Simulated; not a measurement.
# Angle-resolved view of monolayer ZrHCl

How far below the vacuum do the levels of monolayer ZrHCl lie, and where along the normal do they sit?

Method: DFT, LDA, plane-wave PAW, default files, scalar-relativistic.

### Step 1. Starting point

It takes space group P-3m1 (No. 164, trigonal). The conventional cell has a = 3.359 Å, b = 3.359 Å, c = 9.997 Å, α = 90.00°, β = 90.00°, γ = 120.00°. Nearest to Zr lie 4 H at 2.05 to 2.15 Å and 3 Cl at 2.62 Å. Nearest to Cl lie 3 Zr at 2.62 Å and 1 H at 2.70 Å. H has 4 Zr at 2.05 to 2.15 Å nearest. Farther neighbours and most contacts between anions are not listed.

Coordinates:

```cif
data_structure
_symmetry_space_group_name_H-M 'P-3m1'
_symmetry_Int_Tables_number 164
_cell_length_a 3.3592
_cell_length_b 3.3592
_cell_length_c 9.9971
_cell_angle_alpha 90.000
_cell_angle_beta 90.000
_cell_angle_gamma 120.000
_cell_volume 97.70
loop_
_atom_site_label
_atom_site_type_symbol
_atom_site_symmetry_multiplicity
_atom_site_Wyckoff_symbol
_atom_site_fract_x
_atom_site_fract_y
_atom_site_fract_z
_atom_site_occupancy
Zr1 Zr 2 d 0.66667 0.33333 0.35087 1
Cl1 Cl 2 d 0.66667 0.33333 0.82580 1
H1 H 2 d 0.66667 0.33333 0.55609 1
```

### Step 2. The crystal that the slab is cut from

The crystal itself, as given and without relaxation, is the reference for what the surface changes.

The input, input.yaml:

```yaml
crystal:
  lattice:
    - [3.3591887412, 0.0, 0.0]
    - [-1.6795943706, 2.909142786, 0.0]
    - [0.0, 0.0, 9.997075]
  atoms:
    - { symbol: Zr, position: [0.6666666667, 0.3333333333, 0.35087] }
    - { symbol: Zr, position: [0.3333333333, 0.6666666667, 0.64913] }
    - { symbol: Cl, position: [0.6666666667, 0.3333333333, 0.825796] }
    - { symbol: Cl, position: [0.3333333333, 0.6666666667, 0.174204] }
    - { symbol: H, position: [0.6666666667, 0.3333333333, 0.556092] }
    - { symbol: H, position: [0.3333333333, 0.6666666667, 0.443908] }
kpoints:
  mp_grid: { grid: [12, 12, 4] }
scf:
  occupations: { method: fermi_dirac, width: 0.05 }
  n_extra_bands: 12
hamiltonian:
  xc: lda
  pseudopotentials: { kind: paw }
output:
  forces: true
  stress: true
  efg: { contact_densities: true }
  dos:
    projected: true
    de: 0.05
    e_range: [-30, 12]
    nscf_kmesh: { grid: [18, 18, 6] }
```

On the command line:

```sh
$ dft run input.yaml --threads 2 --pin off --max-ram 4096MiB --backend cpu --events-out ev --progress --plain --runs-dir out
```

Numbers of over 12 decimals in the logs are rounded to 6 here.

What it wrote:

```text
scf.n_extra_bands = 12 over 20 filled bands (N_el = 40.0): the run solves 32 bands
Zr: output.efg is read without spin–orbit coupling, which moves field gradients at and beside such atoms by some per cent and up to a factor of two; PAW files take it under magnetization.noncollinear and magnetization.spin_orbit
Engine: dft, aarch64-unknown-linux-gnu
Pseudopotentials: kind: paw
Pseudopotential: Zr, paw, valence charge 12, recommended cutoff 420 eV (normal), Zr.paw
Pseudopotential: Cl, paw, valence charge 7, recommended cutoff 420 eV (normal), Cl.paw
Pseudopotential: H, paw, valence charge 1, recommended cutoff 420 eV (normal), H.paw
Functional definition: SPW92
  exchange = slater_x
  correlation = pw_c
Crystal: 6 atoms, lattice volume = 97.695 Å³
Basis set: ecut = 420 eV, 1953 PW (Γ)
Bands: 32, of which v1, the nominal top of the filled ones, is band 20 counted from 1 (19 counted from 0)
Symmetry: 12 space group operations
Space group: P-3m1 (ITA 164), of the structure as read, at distance tolerance 4.6e-5 Å
k-points: 69 of 576
Non-local potential: Zr, projectors of the file, l = 0: 3, l = 1: 2, l = 2: 2, l = 3: 2
Non-local potential: Cl, projectors of the file, l = 0: 2, l = 1: 2, l = 2: 2
Non-local potential: H, projectors of the file, l = 0: 2, l = 1: 1
PAW form: soft (Blöchl's): semilocal exchange-correlation on the pseudo side does not see the compensation charge
PAW frozen core: Zr, regenerated for the run's functional, and the local potential with it (the file was generated under x = pbe(κ = 0.804, μ = 0.219515), c = pbe(β = 0.066725))
PAW frozen core: Cl, regenerated for the run's functional, and the local potential with it (the file was generated under x = pbe(κ = 0.804, μ = 0.219515), c = pbe(β = 0.066725))
PAW one-centre angular grid: Zr, 590 points (default); XC on 64 Gauss nodes
PAW one-centre angular grid: Cl, 110 points (default); XC on 64 Gauss nodes
PAW one-centre angular grid: H, 110 points (default); XC on 64 Gauss nodes
Initial density: superposition of atomic densities (neutral atoms: chi_scale 0, normalization atom), corrected by the library's trained network
Initial wavefunctions: pseudopotential atomic-orbital guess
Functional: x = slater, c = lda
SCF iter   1: F=—  HF=-10281.145546 eV  |F-HF|=—  |Δ(HF+E_count)|=         —  Δρ=1.03e-2  dr2=1.28e-1  ethr=1.77e-3  ⟨swp⟩=6.0  Hψ=10033  notcnv=0  defer=56
preconditioner: auto → LDOS  [metal: Δε(μ)=0.022 eV  Ē_g=10.481 eV  σ=0.050 eV  W_gap=0.11  n_scr=24 (ndim 8)  ℏωp=18.4 eV  f_vac=0.083  D(μ)=1.98/eV (n_scr^D=6)  β→1.0]
SCF iter   2: F=—  HF=-10281.120346 eV  |F-HF|=—  |Δ(HF+E_count)|=   2.52e-2  Δρ=5.54e-3  dr2=4.12e-2  ethr=3.20e-4  ⟨swp⟩=2.3  Hψ=4009  notcnv=0  defer=287
SCF iter   3: F=—  HF=-10281.108109 eV  |F-HF|=—  |Δ(HF+E_count)|=   1.22e-2  Δρ=1.09e-3  dr2=2.14e-3  ethr=1.03e-4  ⟨swp⟩=2.3  Hψ=3633  notcnv=0  defer=287
SCF iter   4: F=—  HF=-10281.107522 eV  |F-HF|=—  |Δ(HF+E_count)|=   5.87e-4  Δρ=2.59e-4  dr2=8.68e-5  ethr=5.34e-6  ⟨swp⟩=2.0  Hψ=2694  notcnv=0  defer=287
SCF iter   5: F=—  HF=-10281.107499 eV  |F-HF|=—  |Δ(HF+E_count)|=   2.34e-5  Δρ=8.81e-5  dr2=9.32e-6  ethr=2.17e-7  ⟨swp⟩=2.0  Hψ=2757  notcnv=0  defer=287
SCF iter   6: F=—  HF=-10281.107497 eV  |F-HF|=—  |Δ(HF+E_count)|=   1.98e-6  Δρ=2.00e-5  dr2=2.97e-7  ethr=2.33e-8  ⟨swp⟩=2.0  Hψ=2534  notcnv=0  defer=287
SCF iter   7: F=-10281.107497 eV  HF=-10281.107497 eV  |F-HF|=1.03e-8  |Δ(HF+E_count)|=   1.52e-8  Δρ=4.17e-6  dr2=1.85e-8  ethr=2.50e-10  ⟨swp⟩=10.4  Hψ=9717  notcnv=0
SCF 1 converged in 7 iterations: F = -10281.107497 eV  dr2 = 1.85e-8
  greatest PAW one-centre occupation: 0.997 electrons in one spin orbital (limit 2), on the Zr atom at site 1 (counted from 0), in its partial waves of l = 0
NSCF: frozen V_eff on 202 k-points
SCF converged after 7 iterations
Free energy (F): -10281.107497 eV
Harris-Foulkes:  -10281.107497 eV  (|F-HF|=1.03e-8)
Internal energy: -10281.090724 eV  (E = F + TS)
E sigma→0 (E₀):  -10281.099110 eV
Entropy (-TS):   -0.016772 eV (-2.795 meV/atom)
Fermi energy:    9.548637 eV
--- Per-component energies (eV) ---
  E_band       = -311.566320
  E_kinetic    = 1016.691440
  E_local      = -2679.033514  (includes V_loc(G=0)·N_el)
  E_nonlocal   = 229.974966
  E_hartree    = 966.708366
  E_xc         = -551.524967
  E_vxc        = -648.634212  (∫ρ·V_xc dr)
  E_paw        = -6949.243755  (= ΣΔE_a)
  E_vpaw       = -163.975719  (= ΣTr[D̂ρ^β])
  E_aug_tail   = -0.001962  (compensation charges beyond the density's cutoff)
  E_ewald      = -2315.783083
  E_core_change = 1.121785  (= ΣΔE_core)
  E_smearing   = -0.016772  (= −TS)
  E_closure    = 0.000000  (closes the sum)
  Σ components = -10281.107497   (vs F -10281.107497, Δ=0.00e0)
--- Forces (eV/Å), atoms counted from 1 ---
  atom   1  Zr     0.00000000     0.00000000    -0.15760081
  atom   2  Zr     0.00000000    -0.00000000     0.15760081
  atom   3  Cl     0.00000000    -0.00000000    -0.54783645
  atom   4  Cl     0.00000000     0.00000000     0.54783645
  atom   5  H      0.00000000     0.00000000     0.06347510
  atom   6  H      0.00000000    -0.00000000    -0.06347510
  max |Σ_I F_I| component: 3.70e-17 eV/Å
--- Stress (GPa, compression-positive) ---
       -6.538144       0.000000       0.000000
       -0.000000      -6.538144      -0.000000
        0.000000      -0.000000      -5.982980
  P = ⅓ Tr σ = -6.3531 GPa (-63.531 kbar)
--- PAW observables at the nuclei: V_zz in 10²¹ V/m², potentials from the cell's mean, atoms counted from 1 ---
  atom   1  Zr V_zz =    +3.125529   η = 0.0000   by run symmetry: allowed
            electrostatic potential = -5922.691104 V   contact ρ = 488364.456633 e/Å³
  atom   2  Zr V_zz =    +3.125529   η = 0.0000   by run symmetry: allowed
            electrostatic potential = -5922.691104 V   contact ρ = 488364.456633 e/Å³
  atom   3  Cl V_zz =    +0.458168   η = 0.0000   by run symmetry: allowed
            electrostatic potential = -1777.449593 V   contact ρ = 23906.406929 e/Å³
  atom   4  Cl V_zz =    +0.458168   η = 0.0000   by run symmetry: allowed
            electrostatic potential = -1777.449593 V   contact ρ = 23906.406929 e/Å³
  atom   5  H  V_zz =    +0.287039   η = 0.0000   by run symmetry: allowed
            electrostatic potential = -43.271699 V   contact ρ = 2.720089 e/Å³
  atom   6  H  V_zz =    +0.287039   η = 0.0000   by run symmetry: allowed
            electrostatic potential = -43.271699 V   contact ρ = 2.720089 e/Å³
--- Band table (eV; the first three rows and the last of 69) ---
  k-point 0: bands = [... 16 lower, 5.2909, 5.7952, 8.3948, 9.7701, 9.7701, 10.0575, 10.0575, 11.6369, ... 8 higher]
  k-point 1: bands = [... 16 lower, 5.3052, 5.5910, 8.5025, 9.7731, 9.7731, 10.0507, 10.0507, 11.6388, ... 8 higher]
  k-point 2: bands = [... 16 lower, 5.3119, 5.3293, 8.6058, 9.7762, 9.7762, 10.0438, 10.0438, 11.6408, ... 8 higher]
  k-point 68: bands = [... 16 lower, 4.2994, 4.2994, 7.7807, 9.7540, 10.2300, 11.4786, 11.6461, 11.6461, ... 8 higher]
```

Elapsed: 18 s, on 2 threads of Arm Neoverse V2, shared host; peak memory 0.54 GiB.

This step gave:

| Property | Result |
| --- | --- |
| free energy | -10281.1075 eV |
| energy at zero smearing | -10281.0991 eV |
| smearing term TS | 0.01677 eV |
| Fermi energy | 9.549 eV |
| symmetry operations | 12 |
| pressure | -6.353 GPa |
| zero of energy | Fermi level |
| share of occupied states in no projected shell | 0.0064 of the occupied states in the window |
| DOS at the Fermi level | 1.608 states/eV/cell |

Maxima picked by a test of local sharpness, so broad peaks and shoulders can be missing; peaks within 0.45 eV of a curve's cut are left out. Valence peaks, by row:

```csv
photon energy (eV),binding energy (eV),height (% of the maximum within 13 eV),main shell,its share (%)
21.2,5,100,Cl 3p,65.53
21.2,1.6,53.95,Zr 4d,91.7
21.2,0.9,67.63,Zr 4d,94.09
40.8,27.6,210.6,Zr 4p,99.35
40.8,17.05,23.9,Cl 3s,71.27
40.8,6.15,56.89,Zr 4d,56.37
40.8,5.05,72.28,Zr 4d,56.72
40.8,1.6,78.59,Zr 4d,96.38
40.8,0.85,100,Zr 4d,97.4
1487,27.6,414.8,Zr 4p,99.51
1487,17.05,111.6,Cl 3s,91.78
1487,5,100,Cl 3p,69.22
1487,1.6,56.52,Zr 4d,84.43
1487,0.9,68.2,Zr 4d,89.95
2984,27.6,777.8,Zr 4p,99.59
2984,17.05,207.6,Cl 3s,92.66
2984,5.05,100,Cl 3p,65.99
2984,1.6,57.94,Zr 4d,76.09
2984,0.9,67.15,Zr 4d,84.4
5415,27.6,1210,Zr 4p,99.58
5415,17.05,351.3,Cl 3s,93.3
5415,6.05,89.83,Cl 3p,54.3
5415,5.05,100,Cl 3p,62.3
5415,1.6,59.88,Zr 4d,61.84
5415,0.9,64.51,Zr 4d,73.79
```

Recipe: projected DOS times atomic cross section and asymmetry factor (unpolarised light, 90° from the beam), occupied states only, Fermi edge at 300 K, a Lorentzian width of 0.2 eV growing by 0.08 eV per eV of binding energy, and a resolution of 0.35 eV. Curves are cut 10 eV under the photon energy, above any shell that the free atom's threshold puts out of reach, or at the lower edge of the window: 6.5 eV at 21.2 eV, 29.4 eV at 40.8 eV, 29.4 eV at 1486.7 eV, 29.4 eV at 2984.3 eV and 29.4 eV at 5414.7 eV. Matrix elements of the solid and inelastic losses aren't modelled, nor non-dipole terms, which matter above 3 keV.

How the area divides among the shells (%):

```csv
shell,21.2 eV,40.8 eV,1486.7 eV,2984.3 eV,5414.7 eV
Zr 4p,0.0,60.9,66.3,73.2,75.2
Zr 4d,47.8,26.1,9.1,4.9,2.7
Cl 3s,0.0,4.1,13.5,14.9,16.8
Cl 3p,46.2,4.8,10.3,5.8,3.6
H 1s,5.9,3.9,0.0,0.0,0.0
```

At the Fermi level the DOS is 1.61 states/eV a cell, and on the broadened curves Zr 4d holds 89 % of the total there.

### Step 3. Relaxing the atoms

System of this step: ZrHCl. The cell holds 6 atoms: 2 Cl, 2 Zr and 2 H. Its edges and angles: a = 3.359 Å, b = 3.359 Å, c = 21.514 Å, α = 90.0°, β = 90.0°, γ = 120.0°. It derives from ZrHCl. How the cell was made: sheets cut from a layered crystal; 1 sheet. Regions: L1, 1 atom (1 Cl); L2, 1 atom (1 Zr); L3, 1 atom (1 H); mid, 1 atom (1 H); rest, 2 atoms (1 Zr and 1 Cl). Vacuum lies along c.

Levels and vacuum steps follow bond lengths, so the atoms are relaxed first. A dispersion term is on. Its parameters are those fitted for PBE, a rough choice beside LDA, which binds strongly by itself.

The input, input.yaml:

```yaml
crystal:
  lattice:
    - [3.359188741, 0.0, 0.0]
    - [-1.679594371, 2.909142786, 0.0]
    - [0.0, 0.0, 21.5140140934]
  atoms:
    - { symbol: Cl, position: [0.666666667, 0.333333333, 0.651390021] }
    - { symbol: Zr, position: [0.333333333, 0.666666667, 0.569297333] }
    - { symbol: H, position: [0.666666667, 0.333333333, 0.526064682] }
    - { symbol: H, position: [0.333333333, 0.666666667, 0.473935318] }
    - { symbol: Zr, position: [0.666666667, 0.333333333, 0.430702667] }
    - { symbol: Cl, position: [0.333333333, 0.666666667, 0.348609979] }
kpoints:
  mp_grid: { grid: [12, 12, 1] }
scf:
  occupations: { method: fermi_dirac, width: 0.05 }
  n_extra_bands: 8
hamiltonian:
  xc: lda
  pseudopotentials: { kind: paw }
  dispersion: d3bj
output:
  forces: true
  write_potential: true
  volumetric_format: []
relax:
  f_tol: 0.03
  max_steps: 45
```

What it wrote:

```text
Warning: the engine holds no damping parameters fitted to this dispersion correction and functional, so the run takes those fitted to pbe (hamiltonian.dispersion, under Limitations)
[...]
Crystal: 6 atoms, lattice volume = 210.243 Å³
Basis set: ecut = 420 eV, 4151 PW (Γ)
Bands: 28, of which v1, the nominal top of the filled ones, is band 20 counted from 1 (19 counted from 0)
Symmetry: 12 space group operations
[...]
k-points: 19 of 144
[...]
SCF iter   1: F=—  HF=-10282.477882 eV  |F-HF|=—  |Δ(HF+E_count)|=         —  Δρ=7.16e-3  dr2=1.49e-1  ethr=1.77e-3  ⟨swp⟩=7.7  Hψ=2737  notcnv=0  defer=4
[...]
SCF iter   6: F=-10282.439560 eV  HF=-10282.439560 eV  |F-HF|=3.30e-7  |Δ(HF+E_count)|=   2.22e-6  Δρ=1.56e-5  dr2=4.97e-7  ethr=2.30e-8  ⟨swp⟩=9.8  Hψ=4323  notcnv=0
SCF 1 converged in 6 iterations: F = -10282.439560 eV  dr2 = 4.97e-7
[...]
relax step   1: F+E_penalty+E_count = -10282.43955992 eV  Δ(F+E_penalty+E_count) = +0.000e0 eV  max|allowed force component| = 6.985e-1 eV/Å  Δτ_max = 0.0000 Å  (6 SCF iters, dr2 threshold 2.25e-5 eV, accepted)
[...]
iter 1 solved again at ethr=7.94e-4 eV; its pass at ethr=3.10e-3 eV (dr2=3.18e-1 eV) is discarded
SCF iter   1: F=—  HF=-10282.556302 eV  |F-HF|=—  |Δ(HF+E_count)|=         —  Δρ=8.48e-3  dr2=3.40e-1  ethr=7.94e-4  ⟨swp⟩=1.2  Hψ=2680  notcnv=0  defer=5
eigensolver tolerance schedule calibrated: the retry pair's looser diagonalisation under-reported the residual by θ = 0.07 (0.11/decade); ethr = c·dr2/N_el runs at the constant in force after the calibration composes with the one it found (an armed cap, an earlier calibration), c = 8.2e-2
[...]
SCF iter   2: F=—  HF=-10282.535385 eV  |F-HF|=—  |Δ(HF+E_count)|=   2.09e-2  Δρ=5.61e-3  dr2=2.09e-1  ethr=6.97e-4  ⟨swp⟩=3.1  Hψ=949  notcnv=0  defer=10
[...]
SCF iter   5: F=-10282.494695 eV  HF=-10282.494689 eV  |F-HF|=6.44e-6  |Δ(HF+E_count)|=   5.24e-5  Δρ=9.94e-5  dr2=1.60e-5  ethr=6.25e-8  ⟨swp⟩=11.5  Hψ=5118  notcnv=0
SCF 2 converged in 5 iterations: F = -10282.494695 eV  dr2 = 1.60e-5
relax step   2: F+E_penalty+E_count = -10282.49469524 eV  Δ(F+E_penalty+E_count) = -5.514e-2 eV  max|allowed force component| = 3.599e-1 eV/Å  Δτ_max = 0.1999 Å  (5 SCF iters, dr2 threshold 3.05e-5 eV, accepted)
SCF iter   1: F=—  HF=-10282.542913 eV  |F-HF|=—  |Δ(HF+E_count)|=         —  Δρ=3.27e-3  dr2=3.94e-2  ethr=1.13e-3  ⟨swp⟩=4.0  Hψ=1404  notcnv=0  defer=26
[...]
SCF iter   5: F=-10282.534148 eV  HF=-10282.534151 eV  |F-HF|=3.24e-6  |Δ(HF+E_count)|=   2.22e-6  Δρ=3.88e-5  dr2=5.38e-6  ethr=2.02e-8  ⟨swp⟩=12.8  Hψ=5087  notcnv=0
SCF 3 converged in 5 iterations: F = -10282.534148 eV  dr2 = 5.38e-6
relax step   3: F+E_penalty+E_count = -10282.53414756 eV  Δ(F+E_penalty+E_count) = -3.945e-2 eV  max|allowed force component| = 5.928e-2 eV/Å  Δτ_max = 0.0622 Å  (5 SCF iters, dr2 threshold 8.10e-6 eV, accepted)
SCF iter   1: F=—  HF=-10282.534879 eV  |F-HF|=—  |Δ(HF+E_count)|=         —  Δρ=3.23e-4  dr2=2.01e-4  ethr=8.07e-6  ⟨swp⟩=2.2  Hψ=1144  notcnv=0  defer=26
[...]
SCF iter   5: F=-10282.534787 eV  HF=-10282.534787 eV  |F-HF|=4.78e-9  |Δ(HF+E_count)|=   1.47e-8  Δρ=3.26e-6  dr2=2.23e-8  ethr=2.50e-10  ⟨swp⟩=10.7  Hψ=3775  notcnv=0
SCF 4 converged in 5 iterations: F = -10282.534787 eV  dr2 = 2.23e-8
relax step   4: F+E_penalty+E_count = -10282.53478679 eV  Δ(F+E_penalty+E_count) = -6.392e-4 eV  max|allowed force component| = 1.815e-2 eV/Å  Δτ_max = 0.0062 Å  (5 SCF iters, accepted)
NSCF: frozen V_eff on 19 k-points
the band table was solved once a step of the walk had ended and its energy, with any forces and stress, was formed, with the checks that follow a solve (3324 applications of the Hamiltonian). They found nothing against the state; the energy, forces and stress were not computed again (output.eigenvalues in the input reference)
WARN: The output density's exchange-correlation potential varies sharply where the density is thin. Do not read a vacuum level from v_tot or v_xc, or from such a field of the output density. On a cell that repeats whose density bears no net charge and no dipole along the vacuum's axis use v_es (v_loc + v_h of the components); under efield.dipole_correction with no amplitude use v_es + v_field, which holds any externa [...]
SCF converged after 5 iterations
Free energy (F): -10282.534787 eV
[...]
Internal energy: -10282.519250 eV  (E = F + TS)
E sigma→0 (E₀):  -10282.527019 eV
Entropy (-TS):   -0.015536 eV (-2.589 meV/atom)
Fermi energy:    2.314074 eV
[...]
--- Forces (eV/Å), atoms counted from 1 ---
  atom   1  Cl     0.00000000    -0.00000000    -0.00721412
  atom   2  Zr    -0.00000000    -0.00000000    -0.00495796
  atom   3  H     -0.00000000    -0.00000000    -0.01814652
  atom   4  H      0.00000000     0.00000000     0.01814652
  atom   5  Zr     0.00000000     0.00000000     0.00495796
  atom   6  Cl    -0.00000000     0.00000000     0.00721412
  max |Σ_I F_I| component: 1.33e-17 eV/Å
--- Band table (eV; the first three rows and the last of 19) ---
  k-point 0: bands = [... 16 lower, -2.2935, -1.7493, 1.4485, 2.3969, 2.3969, 2.8038, 2.8038, 4.4766, ... 4 higher]
  k-point 1: bands = [... 16 lower, -2.3318, -1.7934, 1.4515, 2.1339, 2.4404, 2.6777, 2.9322, 4.3672, ... 4 higher]
  k-point 2: bands = [... 16 lower, -2.4401, -1.9462, 1.3119, 1.6612, 2.6089, 2.6590, 3.3061, 4.2566, ... 4 higher]
  k-point 18: bands = [... 16 lower, -2.9138, -2.9138, 0.3957, 2.5456, 2.9825, 4.5027, 4.5027, 4.6818, ... 4 higher]
--- Relaxed structure (4 steps of the walk, 4 accepted, 0 SCFs on fresh bases) ---
  F+E_penalty+E_count = -10282.53478679 eV   max|allowed force component| = 1.815e-2 eV/Å
  atoms:
    - { symbol: Cl, position: [0.666667, 0.333333, 0.645048] }
    - { symbol: Zr, position: [0.333333, 0.666667, 0.566505] }
    - { symbol: H, position: [0.666667, 0.333333, 0.526283] }
    - { symbol: H, position: [0.333333, 0.666667, 0.473717] }
    - { symbol: Zr, position: [0.666667, 0.333333, 0.433495] }
    - { symbol: Cl, position: [0.333333, 0.666667, 0.354952] }
```

It took 9.9 s on 2 threads; peak memory 0.46 GiB; 19 s of CPU time.

Relaxation path:

```csv
step,energy less that of the first step (eV),largest force component (eV/Å)
1,0.0000,0.6985
2,-0.0551,0.3599
3,-0.0946,0.0593
4,-0.0952,0.0181
```

The run keeps the 12 symmetry operations that it works with, so distortions that break them were not tested.

The atoms that moved most (Å):

```csv
atom,dx,dy,dz,length
Cl1,0.000,0.000,-0.136,0.136
Cl6,0.000,0.000,0.136,0.136
Zr2,0.000,0.000,-0.060,0.060
Zr5,0.000,0.000,0.060,0.060
```

The relaxed structure:

```cif
data_structure
_symmetry_space_group_name_H-M 'P 1'
_symmetry_Int_Tables_number 1
_cell_length_a 3.3592
_cell_length_b 3.3592
_cell_length_c 21.5140
_cell_angle_alpha 90.000
_cell_angle_beta 90.000
_cell_angle_gamma 120.000
_cell_volume 210.24
loop_
_atom_site_label
_atom_site_type_symbol
_atom_site_fract_x
_atom_site_fract_y
_atom_site_fract_z
_atom_site_occupancy
Cl1 Cl 0.66667 0.33333 0.64505 1
Zr2 Zr 0.33333 0.66667 0.56650 1
H3 H 0.66667 0.33333 0.52628 1
H4 H 0.33333 0.66667 0.47372 1
Zr5 Zr 0.66667 0.33333 0.43350 1
Cl6 Cl 0.33333 0.66667 0.35495 1
```

Numbers from this step:

| Item | Value |
| --- | --- |
| free energy | -10282.5348 eV |
| energy at zero smearing | -10282.5270 eV |
| smearing term TS | 0.01554 eV |
| Fermi energy | 2.314 eV |
| work function, upper face | 4.027 eV |
| work function, lower face | 4.027 eV |

The relaxation ends 16 meV an atom lower, with a largest force component of 0.018 eV/Å.

(Part 1 of 4 ends here.)

[Logs are printed without paths, hosts, clocks, repeated set-up lines and the standing remarks that a program may print on its own settings, such as how far it seeks lower states.]

[Hosts, paths, dates, database ids (printed as entryN), source tags and the programs' standing remarks are cut or masked in the printed files.]

[Maps of the electrostatic potential energy from the program leave out the sawtooth potential of an applied field or a dipole correction, so their vacuum need not be flat; work functions include it.]
